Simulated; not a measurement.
# FeAgO2: which magnetic order is lowest

Wanted: the moments of FeAgO2 and the energy of each order that was tried.

Main program and level: unnamed code; PBE with U = 4.5 eV on Fe d; plane-wave spin-polarised DFT, collinear, PAW, self-consistent single point; PAW set soft_1.

## (1) The starting structure

The structure is trigonal, space group R-3m (No. 166). The conventional cell has a = 3.039 Å, b = 3.039 Å, c = 18.590 Å, α = 90.00°, β = 90.00°, γ = 120.00°. Nearest to Fe lie 6 O at 2.04 Å. Nearest to Ag lie 2 O at 2.07 Å. Nearest to O lie 3 Fe at 2.04 Å and 1 Ag at 2.07 Å. Farther neighbours and most contacts between anions are not listed.

## (2) Start 1: ferro +

A self-consistent run from these starting moments shows which magnetic state they lead to.

All moments start parallel, the simplest order.

input.yaml reads:

```yaml
crystal:
  lattice:
    - [1.51955, 0.8773126015, 6.1966666667]
    - [-1.51955, 0.8773126015, 6.1966666667]
    - [0.0, -1.7546252031, 6.1966666667]
  atoms:
    - { symbol: Fe, position: [0.5, 0.5, 0.5], spin: 4.0 }
    - { symbol: Ag, position: [0.0, 0.0, 0.0] }
    - { symbol: O, position: [0.1112, 0.1112, 0.1112] }
    - { symbol: O, position: [0.8888, 0.8888, 0.8888] }
magnetization:
  spin_polarized: true
kpoints:
  mp_grid: { grid: [10, 10, 10] }
hamiltonian:
  xc: pbe
  hubbard:
    sites: [{ species: Fe, l: d, u_eff: 4.5 }]
    projectors: ortho-atomic
  pseudopotentials: { kind: paw, paw: { folder: soft_1 } }
scf:
  occupations: { method: fermi_dirac, width: 0.05 }
checkpoint:
  write: ground.run
  compress: false
  write_wavefunctions: false
  write_every: 100000
output:
  write_density: true
  write_potential: true
  elf: true
  volumetric_format: npy
```

Command:

```
$ dft run input.yaml --threads 4 --pin off --max-ram 8192MiB --backend cpu --events-out ev --progress --plain --runs-dir out
```

Numbers of over 12 decimals in the logs are rounded to 6 here.

Log:

```text
basis.fft_grid_basis auto: the FFT boxes are laid along the combinations [[1, -1, 0], [0, 1, 0], [0, -1, 1]] of the cell's own vectors, 3.039, 6.440 and 3.039 Å long. The dense box has 24×45×24 points. Along the cell's own vectors, as sized, it would have 45×45×45, 3.52 times as many. Of the 12 symmetry operations that the crystal satisfies within crystal.symmetry.tolerance (time reversal apart; of a slab, those that [...]
Engine: dft, aarch64-unknown-linux-gnu
Pseudopotentials: kind: paw
Pseudopotential: Fe, paw, valence charge 16, recommended cutoff 420 eV (normal), soft_1/Fe.paw
Pseudopotential: Ag, paw, valence charge 19, recommended cutoff 420 eV (normal), soft_1/Ag.paw
Pseudopotential: O, paw, valence charge 6, recommended cutoff 420 eV (normal), soft_1/O.paw
Functional definition: PBE
  parameter kappa = 0.804
  parameter beta = 0.066725
  exchange = pbe_x(kappa = kappa, mu = beta*pi^2/3)
  correlation = pbe_c(beta = beta)
Crystal: 4 atoms, lattice volume = 49.565 Å³
Basis set: ecut = 420 eV, 951 PW (Γ), FFT grids on a1−a2, a2, −a2+a3
Bands: 31, of which v1, the nominal top of the filled ones, is band 24 counted from 1 (23 counted from 0)
Symmetry: 12 space group operations
Space group: R-3m (ITA 166), of the structure as read, at distance tolerance 3.7e-5 Å
Magnetic group: BNS 166.97 (UNI 1327), of the structure as read, at distance tolerance 3.7e-5 Å
k-points: 116 of 1000
Non-local potential: Fe, projectors of the file, l = 0: 3, l = 1: 2, l = 2: 3, l = 3: 1
Non-local potential: Ag, projectors of the file, l = 0: 3, l = 1: 2, l = 2: 2, l = 3: 1
Non-local potential: O, projectors of the file, l = 0: 2, l = 1: 2, l = 2: 1
PAW form: soft (Blöchl's): semilocal exchange-correlation on the pseudo side does not see the compensation charge
PAW one-centre angular grid: Fe, 590 points (default); XC on 64 Gauss nodes
PAW one-centre angular grid: Ag, 590 points (default); XC on 64 Gauss nodes
PAW one-centre angular grid: O, 110 points (default); XC on 64 Gauss nodes
Initial density: superposition of atomic densities (chi_scale 0.1, normalization cell, long waves kept (reshape's long-wave potential 0.59 eV rms))
Starting moments: Σ|m| = 4 μB on 1 of 4 sites
Initial wavefunctions: pseudopotential atomic-orbital guess
Functional: x = pbe(κ = 0.804, μ = 0.219515), c = pbe(β = 0.066725)
SCF iter   1: F=—  HF=-13202.103114 eV  |F-HF|=—  |Δ(HF+E_count)|=         —  Δρ=4.98e-2 (↑4.55e-2 ↓4.98e-2)  dr2=2.22e0  dr2_m=6.44e-1  M=4.967 μB ∫|m|=4.967 μB  β_m=1.00  ethr=3.10e-3  ⟨swp⟩=5.7  Hψ=25925  notcnv=0
preconditioner: auto → Kerker (q_TF=auto, 2.704 Å⁻¹)  [metal: Δε(μ)=0.011 eV  Ē_g=12.272 eV  σ=0.050 eV  W_gap=0.06  n_scr=16 (ndim 8)  ℏωp=29.4 eV  f_vac=0.000  D(μ)=0.48/eV (n_scr^D=2)]
spin=Collinear: Kerker preconditioning applied to the charge; magnetization (m = ρ↑ − ρ↓) channel mixes plain (no charge-response kernel on spin).
SCF iter   2: F=—  HF=-13202.094787 eV  |F-HF|=—  |Δ(HF+E_count)|=   8.33e-3  Δρ=2.06e-2 (↑1.83e-2 ↓2.06e-2)  dr2=1.41e0  dr2_m=1.55e-2  M=5.000 μB ∫|m|=5.000 μB  β_m=1.00  ethr=3.10e-3  ⟨swp⟩=2.0  Hψ=10293  notcnv=0  defer=354
preconditioner: auto → none  [insulator: Δε(μ)=0.495 eV  Ē_g=12.391 eV  σ=0.050 eV  W_gap=0.97  n_scr=16 (ndim 8)  ℏωp=29.4 eV  f_vac=0.001  D(μ)=0.00/eV (n_scr^D=0)  ε∞_Penn≈6.6]
SCF iter   3: F=—  HF=-13202.170183 eV  |F-HF|=—  |Δ(HF+E_count)|=   7.54e-2  Δρ=2.54e-2 (↑1.08e-2 ↓2.54e-2)  dr2=4.45e-1  dr2_m=4.73e-2  M=4.994 μB ∫|m|=4.994 μB  β_m=0.30  ethr=2.99e-3  ⟨swp⟩=2.9  Hψ=11587  notcnv=0  defer=357
SCF iter   4: F=—  HF=-13202.277924 eV  |F-HF|=—  |Δ(HF+E_count)|=   1.08e-1  Δρ=6.12e-3 (↑6.12e-3 ↓5.82e-3)  dr2=6.23e-2  dr2_m=1.32e-3  M=5.000 μB ∫|m|=5.000 μB  β_m=1.00  ethr=9.47e-4  ⟨swp⟩=2.3  Hψ=12232  notcnv=0  defer=367
SCF iter   5: F=—  HF=-13202.364071 eV  |F-HF|=—  |Δ(HF+E_count)|=   8.61e-2  Δρ=2.31e-3 (↑2.31e-3 ↓2.27e-3)  dr2=3.86e-3  dr2_m=6.36e-4  M=5.000 μB ∫|m|=5.000 μB  β_m=0.30  ethr=1.33e-4  ⟨swp⟩=2.6  Hψ=13449  notcnv=0  defer=361
SCF iter   6: F=—  HF=-13202.405296 eV  |F-HF|=—  |Δ(HF+E_count)|=   4.12e-2  Δρ=1.66e-3 (↑5.49e-4 ↓1.66e-3)  dr2=6.82e-4  dr2_m=3.92e-4  M=5.000 μB ∫|m|=5.000 μB  β_m=0.30  ethr=8.22e-6  ⟨swp⟩=2.0  Hψ=13712  notcnv=0  defer=363
SCF iter   7: F=—  HF=-13202.425203 eV  |F-HF|=—  |Δ(HF+E_count)|=   1.99e-2  Δρ=9.75e-4 (↑6.43e-4 ↓9.75e-4)  dr2=1.20e-4  dr2_m=2.38e-4  M=5.000 μB ∫|m|=5.000 μB  β_m=0.30  ethr=1.45e-6  ⟨swp⟩=2.1  Hψ=11915  notcnv=0  defer=363
SCF iter   8: F=—  HF=-13202.435381 eV  |F-HF|=—  |Δ(HF+E_count)|=   1.02e-2  Δρ=6.24e-4 (↑6.22e-4 ↓6.24e-4)  dr2=1.41e-5  dr2_m=1.66e-4  M=5.000 μB ∫|m|=5.000 μB  β_m=0.30  ethr=2.56e-7  ⟨swp⟩=2.0  Hψ=12161  notcnv=0  defer=363
Mixer restart at iter 8: flushing history
spin-set hold released at iteration 8 (site moments contracting): the magnetisation degrees of freedom join the quasi-Newton model from the next iteration; the mixer history was flushed
SCF iter   9: F=—  HF=-13202.440603 eV  |F-HF|=—  |Δ(HF+E_count)|=   5.22e-3  Δρ=6.74e-4 (↑4.75e-4 ↓6.74e-4)  dr2=2.63e-5  dr2_m=1.41e-4  M=5.000 μB ∫|m|=5.000 μB  β_m=0.65  ethr=2.99e-8  ⟨swp⟩=2.0  Hψ=12203  notcnv=0  defer=363
SCF iter  10: F=—  HF=-13202.446598 eV  |F-HF|=—  |Δ(HF+E_count)|=   5.99e-3  Δρ=1.01e-3 (↑6.41e-4 ↓1.01e-3)  dr2=1.27e-3  dr2_m=2.72e-5  M=5.000 μB ∫|m|=5.000 μB  β_m=0.48  ethr=2.99e-8  ⟨swp⟩=3.1  Hψ=17145  notcnv=0  defer=363
SCF iter  11: F=—  HF=-13202.446359 eV  |F-HF|=—  |Δ(HF+E_count)|=   2.39e-4  Δρ=4.45e-4 (↑1.20e-4 ↓4.45e-4)  dr2=7.63e-5  dr2_m=2.88e-5  M=5.000 μB ∫|m|=5.000 μB  β_m=0.65  ethr=2.99e-8  ⟨swp⟩=3.0  Hψ=15137  notcnv=0  defer=363
SCF iter  12: F=—  HF=-13202.446393 eV  |F-HF|=—  |Δ(HF+E_count)|=   3.49e-5  Δρ=2.60e-4 (↑4.81e-5 ↓2.60e-4)  dr2=3.67e-5  dr2_m=6.32e-6  M=5.000 μB ∫|m|=5.000 μB  β_m=0.69  ethr=2.99e-8  ⟨swp⟩=2.0  Hψ=11943  notcnv=0  defer=363
SCF iter  13: F=—  HF=-13202.446400 eV  |F-HF|=—  |Δ(HF+E_count)|=   6.36e-6  Δρ=1.32e-4 (↑1.04e-4 ↓1.32e-4)  dr2=3.34e-5  dr2_m=1.72e-6  M=5.000 μB ∫|m|=5.000 μB  β_m=0.51  ethr=2.99e-8  ⟨swp⟩=2.0  Hψ=11447  notcnv=0  defer=363
SCF iter  14: F=—  HF=-13202.446393 eV  |F-HF|=—  |Δ(HF+E_count)|=   6.77e-6  Δρ=2.05e-5 (↑1.05e-5 ↓2.05e-5)  dr2=1.24e-7  dr2_m=1.04e-7  M=5.000 μB ∫|m|=5.000 μB  β_m=0.66  ethr=2.99e-8  ⟨swp⟩=2.0  Hψ=9864  notcnv=0  defer=363
iter 15 met the thresholds in force, and the SCF goes on: an eigenvalue changes by 0.52 meV, over its tolerance of 0.50 meV (output.eigenvalues, Limitations)
SCF iter  15: F=-13202.446393 eV  HF=-13202.446393 eV  |F-HF|=2.03e-8  |Δ(HF+E_count)|=   2.09e-8  Δρ=6.63e-6 (↑3.33e-6 ↓6.63e-6)  dr2=2.66e-8  dr2_m=5.61e-9  M=5.000 μB ∫|m|=5.000 μB  β_m=0.63  ethr=2.13e-10  ⟨swp⟩=7.4  Hψ=21439  notcnv=0
SCF iter  16: F=-13202.446393 eV  HF=-13202.446393 eV  |F-HF|=1.78e-9  |Δ(HF+E_count)|=   2.68e-9  Δρ=1.48e-6 (↑1.48e-6 ↓1.08e-6)  dr2=2.02e-9  dr2_m=1.66e-10  M=5.000 μB ∫|m|=5.000 μB  ethr=5.67e-11  ⟨swp⟩=1.0  Hψ=19597  notcnv=0
SCF 1 converged in 16 iterations: F = -13202.446393 eV  dr2 = 2.02e-9
  greatest PAW one-centre occupation: 1.001 electrons in one spin orbital (limit 2), on the Fe atom at site 0 (counted from 0), in its partial waves of l = 1
SCF converged after 16 iterations
an eigenvalue changed by more than its tolerance at an iteration that met the thresholds in force, so the SCF went on 1 time: the last check found none over its tolerance
Magnetization: 5.0000 μB (26.0000 up, 21.0000 down)
Absolute magnetization: 5.0003 μB (∫|ρ↑−ρ↓|, with the PAW one-centre terms)
Spin contamination: 0.0044 ħ² per cell (⟨S²⟩ above its minimum at these occupations)
Per-site moments (μB) at R_I (Å): [(3.942379, 0.839509), (0.039578, 0.852723), (0.286893, 0.839509), (0.286893, 0.839509)]
Free energy (F): -13202.446393 eV
Harris-Foulkes:  -13202.446393 eV  (|F-HF|=1.78e-9)
Internal energy: -13202.446392 eV  (E = F + TS)
E sigma→0 (E₀):  -13202.446393 eV
Entropy (-TS):   -0.000001 eV (-0.000 meV/atom)
Fermi energy:    12.269417 eV
--- Per-component energies (eV) ---
  E_band       = -654.467642
  E_kinetic    = 1121.502549
  E_local      = -5713.182494  (includes V_loc(G=0)·N_el)
  E_nonlocal   = 427.239987
  E_hartree    = 2472.525071
  E_xc         = -409.324747
  E_vxc        = -521.328057  (∫ρ·V_xc dr)
  E_hubbard    = 1.474283  (on-site DFT+U / exact-exchange correction)
  E_vhub       = -10.178620  (the Hubbard potential's part of the band-sum identity)
  E_paw        = -5659.428776  (= ΣΔE_a)
  E_vpaw       = -903.567527  (= ΣTr[D̂ρ^β])
  E_aug_tail   = 0.000606  (compensation charges beyond the density's cutoff)
  E_ewald      = -5443.252870
  E_smearing   = -0.000001  (= −TS)
  E_closure    = 0.000000  (closes the sum)
  Σ components = -13202.446393   (vs F -13202.446393, Δ=0.00e0)
--- Band table (eV; the first three rows and the last of 232) ---
  k-point 0 ↑: bands = [... 20 lower, 8.6024, 8.6024, 9.5254, 9.5254, 11.4695, 11.4695, 13.1210, 17.4190, ... 3 higher]
  k-point 1 ↑: bands = [... 20 lower, 8.5173, 8.7430, 9.1942, 9.5676, 11.1908, 11.3880, 13.3756, 17.8045, ... 3 higher]
  k-point 2 ↑: bands = [... 20 lower, 8.5452, 8.5527, 9.1270, 9.6323, 10.5797, 11.2029, 13.8406, 18.6929, ... 3 higher]
  k-point 115 ↓: bands = [... 20 lower, 10.7016, 13.0291, 13.0291, 13.7222, 14.6191, 14.6191, 15.0420, 16.3657, ... 3 higher]
Occupation matrices written to <dir>
```

The job ended after 18 s (4 threads of Arm Neoverse N1, shared host; peak memory 0.59 GiB).

Site moment by atom:

| atom | site moment (μB) |
| --- | --- |
| Fe1 | 3.94 |
| Ag2 | 0.04 |
| O3 | 0.29 |
| O4 | 0.29 |

The run ends ferromagnetic, with moments up to 3.94 μB.

Spin density in the ac plane of the conventional cell at fractional y = 0.000, with atoms of Fe and Ag and O within 0.2 Å of it.

Ten even steps from '_' (0.0 e/Å³) to '@' (5.3 e/Å³), each cell a mean:
```
____________________________
____________________________
____________________________
____________________________
____________________________
____________________________
____________________________
____________________________
____________________________
____________________________
____________________________
@@##--________________..==%%
**==::__________________::++
____________________________
____________________________
____________________________
____________________________
____________________________
____________________________
____________________________
____________________________
____________________________
____________________________
____________________________
```
Columns run along a (3.0 Å), rows up along c (18.6 Å), edges of the conventional cell, whose origin can differ from the input's. Atoms in or near the plane, at fractional coordinates: Fe at (0.00, 0.50), Ag at (0.00, 0.00), O at (0.00, 0.11), O at (0.00, 0.89).

Valence density in the ac plane of the conventional cell at fractional y = 0.000, with atoms of Fe and Ag and O within 0.2 Å of it. It is the smooth field of the valence electrons, not physical close to the nuclei.

Ten steps, logarithmic in the rise over the least value, from '0' (0 e/Å³) to '9' (18 e/Å³), each cell a mean:
```
88753110113578
44321000001234
77642100113467
44322222222234
00011222221100
00001222211000
00000111110000
00012233322100
00011233221100
00000111110000
22111222221112
99742111112589
98642222222478
11111122211111
00000111110000
00012233322100
00011233221100
00000111110000
00001222221000
11111222221111
65432111122345
77542100012467
44321000001234
99763210124689
```
Columns run along a (3.0 Å), rows up along c (18.6 Å), edges of the conventional cell, whose origin can differ from the input's. Atoms in or near the plane, at fractional coordinates: Fe at (0.00, 0.50), Ag at (0.00, 0.00), O at (0.00, 0.11), O at (0.00, 0.89).

ELF in the ac plane of the conventional cell at fractional y = 0.000, with atoms of Fe and Ag and O within 0.2 Å of it. It is the smooth field of the valence electrons, not physical close to the nuclei.

Ten even steps from '_' (0.02) to '@' (0.78), each cell a mean:
```
****++==--::......::--==++**
****++==::..______..--==++**
**%%@@@@##--..__..==%%@@@@##
####**==::..........--++####
____....::::------::....____
______::==++**##**++--..____
________....::::::....______
......::::----------::......
........::::------::::......
______....::::::::::..______
......::--**######++--......
%%##++--..::----::....--++##
**++==::::--======::::::==**
______..--++####**++--..____
________....::::::....______
......::::----------::......
__......::::------::::......
________..::::--::::..______
______::==++**##**++--..____
............::::::..........
%%%%%%**--........::==##%%%%
##%%@@@@**--..__..==##@@@@%%
======--::..______..::--====
%%##**++--::......::==++**##
```
Columns run along a (3.0 Å), rows up along c (18.6 Å), edges of the conventional cell, whose origin can differ from the input's. Atoms in or near the plane, at fractional coordinates: Fe at (0.00, 0.50), Ag at (0.00, 0.00), O at (0.00, 0.11), O at (0.00, 0.89).

## (3) Run 2 (antiferro q=(1/2,1/2,1/2) +−)

Wavevectors q are in fractions of the reciprocal vectors of the first cell as typed.

Opposed moments come next; the k mesh has the same density, so that energies compare.

To compare like with like, the orbital state of the lowest run so far is carried over.

This order needs a doubled cell of 8 atoms.

input.yaml reads:

```yaml
crystal:
  lattice:
    - [3.0391, 1.754625203, 12.3933333334]
    - [0.0, 1.754625203, 12.3933333334]
    - [1.51955, -0.8773126016, 12.3933333334]
  atoms:
    - { symbol: Fe, position: [0.75, 0.5, 0.5], spin: 4.0 }
    - { symbol: Fe, position: [0.25, 0.5, 0.5], spin: -4.0 }
    - { symbol: Ag, position: [0.0, 0.0, 0.0] }
    - { symbol: Ag, position: [0.5, 0.0, 0.0] }
    - { symbol: O, position: [0.9444, 0.1112, 0.1112] }
    - { symbol: O, position: [0.4444, 0.1112, 0.1112] }
    - { symbol: O, position: [0.5556, 0.8888, 0.8888] }
    - { symbol: O, position: [0.0556, 0.8888, 0.8888] }
magnetization:
  spin_polarized: true
kpoints:
  mp_grid: { grid: [5, 10, 10] }
hamiltonian:
  xc: pbe
  hubbard:
    occupation_matrices:
      a0_more:
        matrix:
          - [0.9976, 0.0, 0.0, 0.0, 0.0]
          - [0.0, 0.9959, 0.0, 0.0, -0.0019]
          - [0.0, 0.0, 0.9959, -0.0019, 0.0]
          - [0.0, 0.0, -0.0019, 0.9963, 0.0]
          - [0.0, -0.0019, 0.0, 0.0, 0.9963]
      a0_less:
        matrix:
          - [0.0618, 0.0, 0.0, 0.0, 0.0]
          - [0.0, 0.2215, 0.0, 0.0, 0.1143]
          - [0.0, 0.0, 0.2215, 0.1143, 0.0]
          - [0.0, 0.0, 0.1143, 0.1737, 0.0]
          - [0.0, 0.1143, 0.0, 0.0, 0.1737]
    sites:
      - { site: 0, l: d, u_eff: 4.5, starting_ns: [{ spin: up, occupation_matrix: a0_more }, { spin: down, occupation_matrix: a0_less }] }
      - { site: 1, l: d, u_eff: 4.5, starting_ns: [{ spin: up, occupation_matrix: a0_less }, { spin: down, occupation_matrix: a0_more }] }
    projectors: ortho-atomic
  pseudopotentials: { kind: paw, paw: { folder: soft_1 } }
scf:
  occupations: { method: fermi_dirac, width: 0.05 }
  lower_state_search: "off"
checkpoint:
  write: ground.run
  compress: false
  write_wavefunctions: false
  write_every: 100000
```

Log:

```text
[...]
Crystal: 8 atoms, lattice volume = 99.131 Å³
Basis set: ecut = 420 eV, 1931 PW (Γ), FFT grids on a1−a3, a2−a3, a3
Bands: 62, of which v1, the nominal top of the filled ones, is band 47 counted from 1 (46 counted from 0)
Symmetry: 12 space group operations
[...]
k-points: 58 of 500
[...]
Starting moments: Σ|m| = 8 μB on 2 of 8 sites
Starting magnetic order: antiferromagnet; a translation exchanges its spin sublattices: spin-degenerate at every k-point
[...]
SCF iter   1: F=—  HF=-26404.524397 eV  |F-HF|=—  |Δ(HF+E_count)|=         —  Δρ=4.72e-2 (↑4.72e-2 ↓4.72e-2)  dr2=4.60e0  dr2_m=1.19e0  M=0.000 μB ∫|m|=9.705 μB  β_m=1.00  ethr=3.10e-3  ⟨swp⟩=5.3  Hψ=12005  notcnv=0  defer=14
[...]
spin=Collinear: Resta preconditioning applied to the charge; magnetization (m = ρ↑ − ρ↓) channel mixes plain (no charge-response kernel on spin).
SCF iter   2: F=—  HF=-26404.219935 eV  |F-HF|=—  |Δ(HF+E_count)|=   3.04e-1  Δρ=1.83e-2 (↑1.83e-2 ↓1.83e-2)  dr2=2.08e0  dr2_m=3.09e-2  M=0.000 μB ∫|m|=9.796 μB  β_m=1.00  ethr=3.10e-3  ⟨swp⟩=2.0  Hψ=4736  notcnv=0  defer=300
[...]
SCF iter  14: F=-26404.907651 eV  HF=-26404.907651 eV  |F-HF|=2.24e-8  |Δ(HF+E_count)|=   8.06e-8  Δρ=3.67e-6 (↑3.67e-6 ↓3.67e-6)  dr2=4.87e-8  dr2_m=3.29e-9  M=0.000 μB ∫|m|=9.823 μB  ethr=1.06e-10  ⟨swp⟩=1.0  Hψ=9313  notcnv=0
SCF 1 converged in 14 iterations: F = -26404.907651 eV  dr2 = 4.87e-8
[...]
SCF converged after 14 iterations
Magnetization: 0.0000 μB (47.0000 up, 47.0000 down)
Absolute magnetization: 9.8310 μB (∫|ρ↑−ρ↓|, with the PAW one-centre terms)
[...]
Per-site moments (μB) at R_I (Å): [(3.938785, 0.839509), (-3.938785, 0.839509), (-1.9796153959106199e-16, 0.852723), (1.7770520185132316e-16, 0.852723), (-0.277419, 0.839509), (0.277419, 0.839509), (-0.277419, 0.839509), (0.277419, 0.839509)]
Free energy (F): -26404.907651 eV
[...]
Internal energy: -26404.907651 eV  (E = F + TS)
E sigma→0 (E₀):  -26404.907651 eV
Entropy (-TS):   -0.000000 eV (-0.000 meV/atom)
Fermi energy:    12.218643 eV
[...]
--- Specified on-site occupations, and those of the state reported ---
  electrons in the specified blocks: 11.6684 specified, 11.6720 found
  site 0 (l=d) ↓: largest change of an orbital's occupation 0.0010; electrons 0.8522 specified, 0.8545 found; spectral distance 0.0011
  site 1 (l=d) ↑: largest change of an orbital's occupation 0.0010; electrons 0.8522 specified, 0.8545 found; spectral distance 0.0011
[...]
Occupation matrices written to <dir>
```

Run time: 13 s. Hardware: 4 threads; peak memory 0.83 GiB; 50 s of CPU time.

Site moment by atom:

| atom | site moment (μB) |
| --- | --- |
| Fe1 | 3.94 |
| Fe2 | -3.94 |
| Ag3 | 0.00 |
| Ag4 | 0.00 |
| O5 | -0.28 |
| O6 | 0.28 |
| O7 | -0.28 |
| O8 | 0.28 |

The run ends antiferromagnetic, with moments up to 3.94 μB, 1.86 meV an atom below the first run in free energy.

[end of part 1 of 2]

[Logs and program files are shortened in this print: banners, set-up blocks, solver, clock and traceback lines can be left out without a mark of their own.]

[Logs are printed without paths, hosts, clocks, repeated set-up lines and the standing remarks that a program may print on its own settings, such as how far it seeks lower states.]

[Hosts, paths, dates, database ids (printed as entryN), source tags and the programs' standing remarks are cut or masked in the printed files.]

[Where a cell is said to come from a database of computed structures, the database is the Materials Project.]
